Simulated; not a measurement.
## The (100) face of rock-salt PbS (4-atom slab): surface electronic structure

Wanted: the bands by layer, the work function or ionisation potential, and valence spectra of the (100) face of rock-salt PbS (4-atom slab). Spin–orbit coupling is left out of the bands unless a step names it.

Main program and level: unnamed code; DFT, PBEsol, plane-wave PAW, scalar-relativistic; PAW set soft_1.

### 1. The structure

The cell holds 4 atoms: 2 Pb and 2 S. Cell: a = 4.194 Å, b = 5.931 Å, c = 18.966 Å, α = 90.0°, β = 90.0°, γ = 135.0°. It derives from PbS. How the cell was made: stoichiometric; both faces alike; atoms in the cell: 4. Regions: L1, 2 atoms (1 S and 1 Pb); L2, 2 atoms (1 S and 1 Pb). Vacuum lies along c.

Structure file:

```cif
data_structure
_symmetry_space_group_name_H-M 'P 1'
_symmetry_Int_Tables_number 1
_cell_length_a 4.1942
_cell_length_b 5.9315
_cell_length_c 18.9657
_cell_angle_alpha 90.000
_cell_angle_beta 90.000
_cell_angle_gamma 135.000
_cell_volume 333.63
loop_
_atom_site_label
_atom_site_type_symbol
_atom_site_fract_x
_atom_site_fract_y
_atom_site_fract_z
_atom_site_occupancy
Pb1 Pb 0.00000 0.00000 0.57819 1
S2 S 0.00000 0.50000 0.57819 1
Pb3 Pb 0.00000 0.50000 0.42181 1
S4 S 0.00000 0.00000 0.42181 1
```

### 2. Relaxation

Levels and vacuum steps follow bond lengths, so the atoms are relaxed first.

The input, input.yaml:

```yaml
crystal:
  lattice:
    - [4.1942038726, 0.0, 0.0]
    - [-4.1942038726, 4.1942038726, 0.0]
    - [0.0, 0.0, 18.96575]
  atoms:
    - { symbol: Pb, position: [1.0, 1.0, 0.578186995] }
    - { symbol: S, position: [1.0, 0.5, 0.578186995] }
    - { symbol: Pb, position: [1.0, 0.5, 0.421813005] }
    - { symbol: S, position: [1.0, 1.0, 0.421813005] }
kpoints:
  mp_grid: { grid: [8, 8, 1] }
scf:
  occupations: { method: fermi_dirac, width: 0.02 }
  n_extra_bands: 8
hamiltonian:
  xc: pbesol
  pseudopotentials: { kind: paw, paw: { folder: soft_1 }, xc_functional: pbe }
output:
  forces: true
  write_potential: true
  volumetric_format: []
relax:
  f_tol: 0.03
  max_steps: 45
```

The run is started by

```sh
dft run input.yaml --threads 4 --pin off --max-ram 11264MiB --backend cpu --events-out ev --progress --plain --runs-dir out
```

Numbers of over 12 decimals in the logs are rounded to 6 here.

The program printed:

```text
scf.n_extra_bands = 8 over 20 filled bands (N_el = 40.0): the run solves 28 bands
Engine: dft, x86_64-unknown-linux-gnu
Pseudopotentials: kind: paw
Pseudopotential: Pb, paw, valence charge 14, recommended cutoff 420 eV (normal), soft_1/Pb.paw
Pseudopotential: S, paw, valence charge 6, recommended cutoff 420 eV (normal), soft_1/S.paw
Functional definition: PBEsol
  exchange = pbesol_x
  correlation = pbesol_c
Crystal: 4 atoms, lattice volume = 333.633 Å³
Basis set: ecut = 420 eV, 6467 PW (Γ), exchange–correlation on 60×80×256 points (8 copies of the dense FFT grid, shifted against one another)
Bands: 28, of which v1, the nominal top of the filled ones, is band 20 counted from 1 (19 counted from 0)
Symmetry: 16 space group operations
Space group: P4/nmm (ITA 129), of the structure as read, at distance tolerance 6.9e-5 Å
k-points: 15 of 64
Non-local potential: Pb, projectors of the file, l = 0: 2, l = 1: 2, l = 2: 2, l = 3: 1
Non-local potential: S, projectors of the file, l = 0: 2, l = 1: 2, l = 2: 1
PAW form: soft (Blöchl's): semilocal exchange-correlation on the pseudo side does not see the compensation charge
PAW frozen core: Pb, regenerated for the run's functional, and the local potential with it (the file was generated under x = pbe(κ = 0.804, μ = 0.219515), c = pbe(β = 0.066725))
PAW frozen core: S, regenerated for the run's functional, and the local potential with it (the file was generated under x = pbe(κ = 0.804, μ = 0.219515), c = pbe(β = 0.066725))
PAW one-centre angular grid: Pb, 590 points (default); XC on 64 Gauss nodes
PAW one-centre angular grid: S, 110 points (default); XC on 64 Gauss nodes
Initial density: superposition of atomic densities (neutral atoms: chi_scale 0, normalization atom)
Initial wavefunctions: pseudopotential atomic-orbital guess
Functional: x = pbesol(κ = 0.804, μ = 0.123457), c = pbesol(β = 0.046)
SCF iter   1: F=—  HF=-25286.862616 eV  |F-HF|=—  |Δ(HF+E_count)|=         —  Δρ=2.19e-2  dr2=4.32e0  ethr=3.10e-3  ⟨swp⟩=9.4  Hψ=2620  notcnv=0
preconditioner: auto → Resta (q_TF=auto, 1.916 Å⁻¹)  ε∞=1.8  [insulator: Δε(μ)=1.913 eV  Ē_g=14.644 eV  σ=0.020 eV  W_gap=1.00  n_scr=38 (ndim 8)  ℏωp=12.9 eV  f_vac=0.606  D(μ)=0.00/eV (n_scr^D=0)  ε∞_Penn≈1.8  vacuum switching on, ρ_ref=1.6e-2 e/Å³]
SCF iter   2: F=—  HF=-25285.679887 eV  |F-HF|=—  |Δ(HF+E_count)|=    1.18e0  Δρ=8.96e-3  dr2=2.47e-1  ethr=3.10e-3  ⟨swp⟩=3.0  Hψ=841  notcnv=0  defer=43
SCF iter   3: F=—  HF=-25285.632939 eV  |F-HF|=—  |Δ(HF+E_count)|=   4.69e-2  Δρ=3.92e-3  dr2=5.57e-2  ethr=6.16e-4  ⟨swp⟩=2.3  Hψ=690  notcnv=0  defer=43
SCF iter   4: F=—  HF=-25285.626908 eV  |F-HF|=—  |Δ(HF+E_count)|=   6.03e-3  Δρ=6.81e-4  dr2=1.54e-3  ethr=1.39e-4  ⟨swp⟩=2.7  Hψ=551  notcnv=0  defer=43
SCF iter   5: F=—  HF=-25285.627360 eV  |F-HF|=—  |Δ(HF+E_count)|=   4.51e-4  Δρ=1.27e-4  dr2=9.64e-5  ethr=3.84e-6  ⟨swp⟩=2.5  Hψ=743  notcnv=0  defer=43
SCF iter   6: F=-25285.627368 eV  HF=-25285.627379 eV  |F-HF|=1.05e-5  |Δ(HF+E_count)|=   1.91e-5  Δρ=4.53e-5  dr2=1.88e-5  ethr=5.63e-8  ⟨swp⟩=12.7  Hψ=4016  notcnv=0
SCF 1 converged in 6 iterations: F = -25285.627368 eV  dr2 = 1.88e-5
  greatest PAW one-centre occupation: 0.982 electrons in one spin orbital (limit 2), on the Pb atom at site 2 (counted from 0), in its partial waves of l = 2
relax step   1: F+E_penalty+E_count = -25285.62736807 eV  Δ(F+E_penalty+E_count) = +0.000e0 eV  max|allowed force component| = 7.308e-1 eV/Å  Δτ_max = 0.0000 Å  (6 SCF iters, dr2 threshold 2.25e-5 eV, accepted)
Initial density: handed on by an earlier stage of this run
Initial wavefunctions: those handed on with the density
iter 1 solved again at ethr=3.66e-4 eV; its pass at ethr=3.10e-3 eV (dr2=1.46e-1 eV) is discarded
SCF iter   1: F=—  HF=-25285.887930 eV  |F-HF|=—  |Δ(HF+E_count)|=         —  Δρ=5.15e-3  dr2=1.47e-1  ethr=3.66e-4  ⟨swp⟩=1.3  Hψ=2510  notcnv=0  defer=21
preconditioner: auto → Resta (q_TF=auto, 1.916 Å⁻¹)  ε∞=1.7  [insulator: Δε(μ)=1.640 eV  Ē_g=15.042 eV  σ=0.020 eV  W_gap=1.00  n_scr=38 (ndim 8)  ℏωp=12.9 eV  f_vac=0.653  D(μ)=0.00/eV (n_scr^D=0)  ε∞_Penn≈1.7  vacuum switching on, ρ_ref=1.6e-2 e/Å³]
SCF iter   2: F=—  HF=-25285.856413 eV  |F-HF|=—  |Δ(HF+E_count)|=   3.15e-2  Δρ=2.49e-3  dr2=2.08e-2  ethr=3.66e-4  ⟨swp⟩=3.1  Hψ=657  notcnv=0  defer=21
SCF iter   3: F=—  HF=-25285.855638 eV  |F-HF|=—  |Δ(HF+E_count)|=   7.75e-4  Δρ=8.18e-4  dr2=2.87e-3  ethr=5.21e-5  ⟨swp⟩=3.7  Hψ=814  notcnv=0  defer=29
SCF iter   4: F=—  HF=-25285.855605 eV  |F-HF|=—  |Δ(HF+E_count)|=   3.32e-5  Δρ=1.91e-4  dr2=1.13e-4  ethr=7.18e-6  ⟨swp⟩=2.7  Hψ=673  notcnv=0  defer=29
SCF iter   5: F=-25285.855670 eV  HF=-25285.855667 eV  |F-HF|=3.25e-6  |Δ(HF+E_count)|=   6.17e-5  Δρ=4.01e-5  dr2=4.57e-6  ethr=8.35e-8  ⟨swp⟩=10.9  Hψ=3601  notcnv=0
SCF 2 converged in 5 iterations: F = -25285.855670 eV  dr2 = 4.57e-6
  greatest PAW one-centre occupation: 0.981 electrons in one spin orbital (limit 2), on the Pb atom at site 2 (counted from 0), in its partial waves of l = 2
relax step   2: F+E_penalty+E_count = -25285.85566980 eV  Δ(F+E_penalty+E_count) = -2.283e-1 eV  max|allowed force component| = 6.190e-1 eV/Å  Δτ_max = 0.1951 Å  (5 SCF iters, dr2 threshold 3.34e-5 eV, accepted)
SCF iter   1: F=—  HF=-25285.908753 eV  |F-HF|=—  |Δ(HF+E_count)|=         —  Δρ=4.12e-3  dr2=8.42e-2  ethr=1.96e-3  ⟨swp⟩=6.3  Hψ=1665  notcnv=0
preconditioner: auto → Resta (q_TF=auto, 1.916 Å⁻¹)  ε∞=1.8  [insulator: Δε(μ)=1.817 eV  Ē_g=14.770 eV  σ=0.020 eV  W_gap=1.00  n_scr=38 (ndim 8)  ℏωp=12.9 eV  f_vac=0.637  D(μ)=0.00/eV (n_scr^D=0)  ε∞_Penn≈1.8  vacuum switching on, ρ_ref=1.6e-2 e/Å³]
SCF iter   2: F=—  HF=-25285.894052 eV  |F-HF|=—  |Δ(HF+E_count)|=   1.47e-2  Δρ=2.51e-3  dr2=1.32e-2  ethr=2.11e-4  ⟨swp⟩=4.0  Hψ=990  notcnv=0  defer=37
SCF iter   3: F=—  HF=-25285.892881 eV  |F-HF|=—  |Δ(HF+E_count)|=   1.17e-3  Δρ=1.10e-3  dr2=2.86e-3  ethr=3.31e-5  ⟨swp⟩=2.5  Hψ=616  notcnv=0  defer=37
SCF iter   4: F=—  HF=-25285.892750 eV  |F-HF|=—  |Δ(HF+E_count)|=   1.31e-4  Δρ=1.14e-4  dr2=5.13e-5  ethr=7.14e-6  ⟨swp⟩=2.0  Hψ=502  notcnv=0  defer=37
SCF iter   5: F=-25285.892753 eV  HF=-25285.892750 eV  |F-HF|=3.32e-6  |Δ(HF+E_count)|=   4.64e-7  Δρ=4.21e-5  dr2=4.12e-6  ethr=5.99e-8  ⟨swp⟩=12.4  Hψ=3883  notcnv=0
SCF 3 converged in 5 iterations: F = -25285.892753 eV  dr2 = 4.12e-6
relax step   3: F+E_penalty+E_count = -25285.89275288 eV  Δ(F+E_penalty+E_count) = -3.708e-2 eV  max|allowed force component| = 2.013e-1 eV/Å  Δτ_max = 0.1695 Å  (5 SCF iters, dr2 threshold 2.39e-5 eV, accepted)
SCF iter   1: F=—  HF=-25285.912152 eV  |F-HF|=—  |Δ(HF+E_count)|=         —  Δρ=2.02e-3  dr2=2.21e-2  ethr=4.68e-4  ⟨swp⟩=5.0  Hψ=1393  notcnv=0  defer=26
preconditioner: auto → Resta (q_TF=auto, 1.916 Å⁻¹)  ε∞=1.8  [insulator: Δε(μ)=1.743 eV  Ē_g=14.830 eV  σ=0.020 eV  W_gap=1.00  n_scr=38 (ndim 8)  ℏωp=12.9 eV  f_vac=0.646  D(μ)=0.00/eV (n_scr^D=0)  ε∞_Penn≈1.8  vacuum switching on, ρ_ref=1.6e-2 e/Å³]
SCF iter   2: F=—  HF=-25285.907772 eV  |F-HF|=—  |Δ(HF+E_count)|=   4.38e-3  Δρ=1.21e-3  dr2=3.25e-3  ethr=5.53e-5  ⟨swp⟩=4.1  Hψ=1017  notcnv=0  defer=37
SCF iter   3: F=—  HF=-25285.907302 eV  |F-HF|=—  |Δ(HF+E_count)|=   4.70e-4  Δρ=5.31e-4  dr2=6.56e-4  ethr=8.14e-6  ⟨swp⟩=3.1  Hψ=736  notcnv=0  defer=37
SCF iter   4: F=—  HF=-25285.907235 eV  |F-HF|=—  |Δ(HF+E_count)|=   6.69e-5  Δρ=6.13e-5  dr2=1.36e-5  ethr=1.64e-6  ⟨swp⟩=2.0  Hψ=495  notcnv=0  defer=37
SCF iter   5: F=-25285.907236 eV  HF=-25285.907236 eV  |F-HF|=5.86e-7  |Δ(HF+E_count)|=   2.26e-7  Δρ=2.18e-5  dr2=1.08e-6  ethr=1.07e-8  ⟨swp⟩=12.1  Hψ=3667  notcnv=0
SCF 4 converged in 5 iterations: F = -25285.907236 eV  dr2 = 1.08e-6
relax step   4: F+E_penalty+E_count = -25285.90723612 eV  Δ(F+E_penalty+E_count) = -1.448e-2 eV  max|allowed force component| = 2.487e-2 eV/Å  Δτ_max = 0.0697 Å  (5 SCF iters, dr2 threshold 4.29e-6 eV, accepted)
iter 1 solved again at ethr=2.70e-9 eV; its pass at ethr=3.10e-3 eV (dr2=1.08e-6 eV) is discarded
SCF iter   1: F=—  HF=-25285.907283 eV  |F-HF|=—  |Δ(HF+E_count)|=         —  Δρ=2.19e-5  dr2=1.08e-6  ethr=2.70e-9  ⟨swp⟩=1.0  Hψ=1200  notcnv=0  defer=37
preconditioner: auto → Resta (q_TF=auto, 1.916 Å⁻¹)  ε∞=1.8  [insulator: Δε(μ)=1.745 eV  Ē_g=14.820 eV  σ=0.020 eV  W_gap=1.00  n_scr=38 (ndim 8)  ℏωp=12.9 eV  f_vac=0.644  D(μ)=0.00/eV (n_scr^D=0)  ε∞_Penn≈1.8  vacuum switching on, ρ_ref=1.6e-2 e/Å³]
SCF iter   2: F=—  HF=-25285.907236 eV  |F-HF|=—  |Δ(HF+E_count)|=   4.70e-5  Δρ=1.10e-5  dr2=2.49e-7  ethr=2.70e-9  ⟨swp⟩=2.0  Hψ=470  notcnv=0  defer=37
SCF iter   3: F=-25285.907236 eV  HF=-25285.907236 eV  |F-HF|=1.19e-8  |Δ(HF+E_count)|=   3.08e-7  Δρ=3.68e-6  dr2=5.55e-8  ethr=2.50e-10  ⟨swp⟩=10.7  Hψ=2799  notcnv=0
SCF 5 converged in 3 iterations: F = -25285.907236 eV  dr2 = 5.55e-8
relax step   5: F+E_penalty+E_count = -25285.90723638 eV  Δ(F+E_penalty+E_count) = -2.578e-7 eV  max|allowed force component| = 2.471e-2 eV/Å  Δτ_max = 0.0000 Å  (3 SCF iters, accepted)
NSCF: frozen V_eff on 15 k-points
the band table was solved once a step of the walk had ended and its energy, with any forces and stress, was formed, with the checks that follow a solve (2786 applications of the Hamiltonian). They found nothing against the state; the energy, forces and stress were not computed again (output.eigenvalues in the input reference)
SCF converged after 3 iterations
Free energy (F): -25285.907236 eV
Harris-Foulkes:  -25285.907236 eV  (|F-HF|=1.19e-8)
Internal energy: -25285.907236 eV  (E = F + TS)
E sigma→0 (E₀):  -25285.907236 eV
Fermi energy:    0.166324 eV
--- Per-component energies (eV) ---
  E_band       = -448.733674
  E_kinetic    = 794.240466
  E_local      = -16495.133114  (includes V_loc(G=0)·N_el)
  E_nonlocal   = 684.104767
  E_hartree    = 7781.698137
  E_xc         = -584.618240
  E_vxc        = -441.193687  (∫ρ·V_xc dr)
  E_paw        = -21666.757583  (= ΣΔE_a)
  E_vpaw       = -554.160549  (= ΣTr[D̂ρ^β])
  E_aug_tail   = -0.000017  (compensation charges beyond the density's cutoff)
  E_ewald      = 4200.310108
  E_core_change = 0.248239  (= ΣΔE_core)
  E_smearing   = -0.000000  (= −TS)
  E_closure    = 0.000000  (closes the sum)
  Σ components = -25285.907236   (vs F -25285.907236, Δ=0.00e0)
--- Forces (eV/Å), atoms counted from 1 ---
  atom   1  Pb     0.00000000     0.00000000     0.02470585
  atom   2  S      0.00000000     0.00000000     0.01520738
  atom   3  Pb     0.00000000     0.00000000    -0.02470585
  atom   4  S      0.00000000     0.00000000    -0.01520738
  max |Σ_I F_I| component: 0.00e0 eV/Å
--- Band table (eV; the first three rows and the last of 15) ---
  k-point 0: bands = [... 16 lower, -3.3841, -2.2484, -2.2484, -1.0586, 1.3122, 3.3172, 3.9534, 4.2469, ... 4 higher]
  k-point 1: bands = [... 16 lower, -3.1877, -2.1507, -1.9610, -1.1087, 1.3703, 3.3332, 3.6136, 3.9525, ... 4 higher]
  k-point 2: bands = [... 16 lower, -2.7267, -1.9086, -1.3183, -1.2845, 1.5887, 2.1006, 3.0093, 3.2457, ... 4 higher]
  k-point 14: bands = [... 16 lower, -3.6584, -3.6584, -2.2416, -2.2416, 3.4379, 3.4379, 4.4894, 4.4894, ... 4 higher]
--- Relaxed structure (5 steps of the walk, 5 accepted, 0 SCFs on fresh bases) ---
  F+E_penalty+E_count = -25285.90723638 eV   max|allowed force component| = 2.471e-2 eV/Å
  atoms:
    - { symbol: Pb, position: [1.0, 1.0, 0.573159] }
    - { symbol: S, position: [1.0, 0.5, 0.566831] }
    - { symbol: Pb, position: [1.0, 0.5, 0.426841] }
    - { symbol: S, position: [1.0, 1.0, 0.433169] }
```

Wall time 8 s (4 threads of AMD EPYC 7B13 (Zen 3), shared host); peak memory 0.73 GiB.

The steps of the relaxation:

```tsv
step	energy less that of the first step (eV)	largest force component (eV/Å)
1	0.0000	0.7308
2	-0.2283	0.6190
3	-0.2654	0.2013
4	-0.2799	0.0249
5	-0.2799	0.0247
```

Forces are held to the 16 operations that the run works with; a distortion that breaks them can't arise in this run.

The atoms that moved most (Å):

```tsv
atom	dx	dy	dz	length
S4	0.000	0.000	0.215	0.215
S2	0.000	0.000	-0.215	0.215
Pb1	0.000	0.000	-0.095	0.095
Pb3	0.000	0.000	0.095	0.095
```

The relaxed structure:

```xyz
4
Lattice="4.1942 0.0000 0.0000 -4.1942 4.1942 0.0000 0.0000 0.0000 18.9657" Properties=species:S:1:pos:R:3
Pb    0.0000    4.1942   10.8704
S     2.0971    2.0971   10.7504
Pb    2.0971    2.0971    8.0954
S     0.0000    4.1942    8.2154
```

Numbers from this step:

```yaml
free_energy: -25285.9072 eV
fermi_energy: 0.1663 eV
symmetry_operations: 16
gap_on_the_k_mesh: 1.745 eV
ionisation_potential_upper_face: 4.551 eV
upper_vacuum_level_less_the_lowest_empty_level_kohn_sham_affinity: 2.806 eV
ionisation_potential_lower_face: 4.551 eV
```

The relaxation ends 70 meV an atom lower, with a largest force component of 0.025 eV/Å.

### 3. Layer-resolved bands, DOS and potential

This is the main run. States are solved along the surface zone's path and weighed by where they lie along the normal, since photoemission sees the top layers.

The input, input.yaml:

```yaml
crystal:
  lattice:
    - [4.1942038726, 0.0, 0.0]
    - [-4.1942038726, 4.1942038726, 0.0]
    - [0.0, 0.0, 18.96575]
  atoms:
    - { symbol: Pb, position: [1.0, 1.0, 0.5731593058] }
    - { symbol: S, position: [1.0, 0.5, 0.5668308098] }
    - { symbol: Pb, position: [1.0, 0.5, 0.4268406942] }
    - { symbol: S, position: [1.0, 1.0, 0.4331691902] }
kpoints:
  mp_grid: { grid: [10, 10, 1] }
scf:
  occupations: { method: fermi_dirac, width: 0.02 }
  n_extra_bands: 8
hamiltonian:
  xc: pbesol
  pseudopotentials: { kind: paw, paw: { folder: soft_1 }, xc_functional: pbe }
output:
  forces: true
  write_potential: true
  volumetric_format: []
  dos:
    projected: true
    de: 0.05
    e_range: [-30, 12]
    method: { smearing: { sigma: 0.12, scheme: gaussian } }
  eigenstates:
    kpoints:
      - [0.5, 0.0, 0.0]
      - [0.45833333, 0.0, 0.0]
      - [0.41666667, 0.0, 0.0]
      - [0.375, 0.0, 0.0]
      - [0.33333333, 0.0, 0.0]
      - [0.29166667, 0.0, 0.0]
      # [... 29 more points ...]
      - [0.05555556, 0.05555556, 0.0]
      - [0.02777778, 0.02777778, 0.0]
    e_range: [-8.0, 6.0]
    unfold:
      supercell_matrix: [[1, 0, 0], [0, 1, 0], [0, 0, 1]]
      layers:
        axis: 3
        edges: [0.220928, 0.460707, 0.533766, 0.533866, 0.784065]
```

The program printed:

```text
[...]
Crystal: 4 atoms, lattice volume = 333.633 Å³
Basis set: ecut = 420 eV, 6467 PW (Γ), exchange–correlation on 60×80×256 points (8 copies of the dense FFT grid, shifted against one another)
Bands: 28, of which v1, the nominal top of the filled ones, is band 20 counted from 1 (19 counted from 0)
Symmetry: 16 space group operations
[...]
k-points: 21 of 100
[...]
SCF iter   1: F=—  HF=-25286.970358 eV  |F-HF|=—  |Δ(HF+E_count)|=         —  Δρ=2.10e-2  dr2=3.72e0  ethr=3.10e-3  ⟨swp⟩=10.5  Hψ=3836  notcnv=0
[...]
SCF iter   8: F=-25285.906832 eV  HF=-25285.906832 eV  |F-HF|=5.57e-9  |Δ(HF+E_count)|=   3.94e-7  Δρ=1.53e-6  dr2=1.17e-8  ethr=2.50e-10  ⟨swp⟩=19.6  Hψ=5321  notcnv=0
SCF 1 converged in 8 iterations: F = -25285.906832 eV  dr2 = 1.17e-8
[...]
NSCF: frozen V_eff on 37 k-points
SCF converged after 8 iterations
Free energy (F): -25285.906832 eV
[...]
Internal energy: -25285.906832 eV  (E = F + TS)
E sigma→0 (E₀):  -25285.906832 eV
Fermi energy:    0.141499 eV
[...]
--- Forces (eV/Å), atoms counted from 1 ---
  atom   1  Pb     0.00000000     0.00000000     0.02474676
  atom   2  S      0.00000000     0.00000000     0.01328014
  atom   3  Pb     0.00000000     0.00000000    -0.02474676
  atom   4  S      0.00000000     0.00000000    -0.01328014
  max |Σ_I F_I| component: 0.00e0 eV/Å
--- Band table (eV; the first three rows and the last of 21) ---
  k-point 0: bands = [... 16 lower, -3.3843, -2.2486, -2.2486, -1.0588, 1.3120, 3.3171, 3.9533, 4.2460, ... 4 higher]
  k-point 1: bands = [... 16 lower, -3.2554, -2.1852, -2.0587, -1.0899, 1.3482, 3.3585, 3.8204, 3.9783, ... 4 higher]
  k-point 2: bands = [... 16 lower, -2.9275, -2.0147, -1.5957, -1.1996, 1.4771, 2.6390, 3.4282, 3.6007, ... 4 higher]
  k-point 20: bands = [... 16 lower, -3.6586, -3.6586, -2.2418, -2.2418, 3.4378, 3.4378, 4.4893, 4.4893, ... 4 higher]
```

The job ended after 5.5 s (4 threads; peak memory 0.79 GiB; 20 s of CPU time).

Numbers from this step:

```yaml
free_energy: -25285.9068 eV
fermi_energy: 0.1415 eV
gap_on_the_k_mesh: 1.592 eV
zero_of_energy: valence-band maximum
share_of_occupied_states_in_no_projected_shell: 0.0035 of the occupied states in the window
ionisation_potential_upper_face: 4.499 eV
upper_vacuum_level_less_the_lowest_empty_level_kohn_sham_affinity: 2.939 eV
ionisation_potential_lower_face: 4.499 eV
gap_on_the_path: 1.56 eV
```

A(k,E), total over k along the path and E. Zero: valence-band maximum.

Ten even steps from '0' (0.01 eV⁻¹) to '9' (3.95 eV⁻¹), each cell a mean:
```
235458999641000434344579996400
646434645864103358652466458630
132413211354455652344231113444
012342100136886312455320001378
001243000145432332122530001454
000222333323455200003223333334
000000000002321000000000000023
000000000000000000000000000000
000000000001110000000000000011
000133222123564100002322221235
001334312465323331013453124653
334442334544664544455424345456
456315443246566556884454432565
133541333643325553335213346433
644234565331000335332465653310
112133333200000111332212331000
132210000000000023100000000000
631000000000000000000000000000
000000000000000000000000000000
000000132000000000000001320000
000002201200000000000022012000
321131000020000000000210000200
```
Columns: k along the path (Å⁻¹) from 0 to 4.23 (not evenly spaced); rows upwards: E (eV) from -6.90 to 4.90.

A(k,E), top over k along the path and E. Zero: valence-band maximum.

Values in eV⁻¹, 12 rows by 16 columns, each cell a mean:
```
0.69 0.88 0.79 1.05 0.93 0.89 0.19 0.20 0.69 0.97 0.72 0.76 1.07 0.93 0.89 0.19
0.37 0.58 0.46 0.30 0.21 0.70 0.90 1.11 0.88 0.51 0.89 0.51 0.31 0.21 0.70 0.90
0.04 0.29 0.74 0.27 0.23 0.59 0.92 0.65 0.49 0.32 0.39 0.82 0.28 0.23 0.59 0.92
0.02 0.05 0.12 0.18 0.21 0.13 0.52 0.56 0.09 0.04 0.07 0.13 0.17 0.21 0.13 0.52
0.02 0.04 0.10 0.07 0.06 0.08 0.23 0.16 0.05 0.03 0.05 0.09 0.07 0.06 0.08 0.23
0.05 0.24 0.69 0.52 0.40 0.73 0.76 0.78 0.42 0.13 0.26 0.72 0.52 0.40 0.73 0.76
0.64 0.77 0.57 0.77 0.82 0.73 0.98 0.95 0.82 0.90 1.03 0.72 0.78 0.82 0.73 0.98
0.61 0.78 0.60 0.64 0.77 0.71 0.39 0.49 0.77 0.75 0.60 0.51 0.67 0.77 0.71 0.39
0.46 0.35 0.44 0.45 0.40 0.18 0.04 0.04 0.30 0.41 0.47 0.37 0.40 0.40 0.18 0.04
0.62 0.26 0.05 0.05 0.05 0.03 0.02 0.02 0.07 0.20 0.04 0.03 0.05 0.05 0.03 0.02
0.07 0.03 0.04 0.25 0.33 0.04 0.01 0.01 0.02 0.03 0.01 0.03 0.24 0.33 0.04 0.01
0.31 0.14 0.35 0.19 0.14 0.30 0.01 0.01 0.04 0.07 0.01 0.27 0.21 0.14 0.30 0.01
```
Columns: k along the path (Å⁻¹) from 0 to 4.23 (not evenly spaced); rows upwards: E (eV) from -6.90 to 4.90.

(Continued in part 2 of 2.)

[Logs are printed without paths, hosts, clocks, repeated set-up lines and the standing remarks that a program may print on its own settings, such as how far it seeks lower states.]

[Hosts, paths, dates, database ids (printed as entryN), source tags and the programs' standing remarks are cut or masked in the printed files.]

[Maps of the electrostatic potential energy from the program leave out the sawtooth potential of an applied field or a dipole correction, so their vacuum need not be flat; work functions include it.]
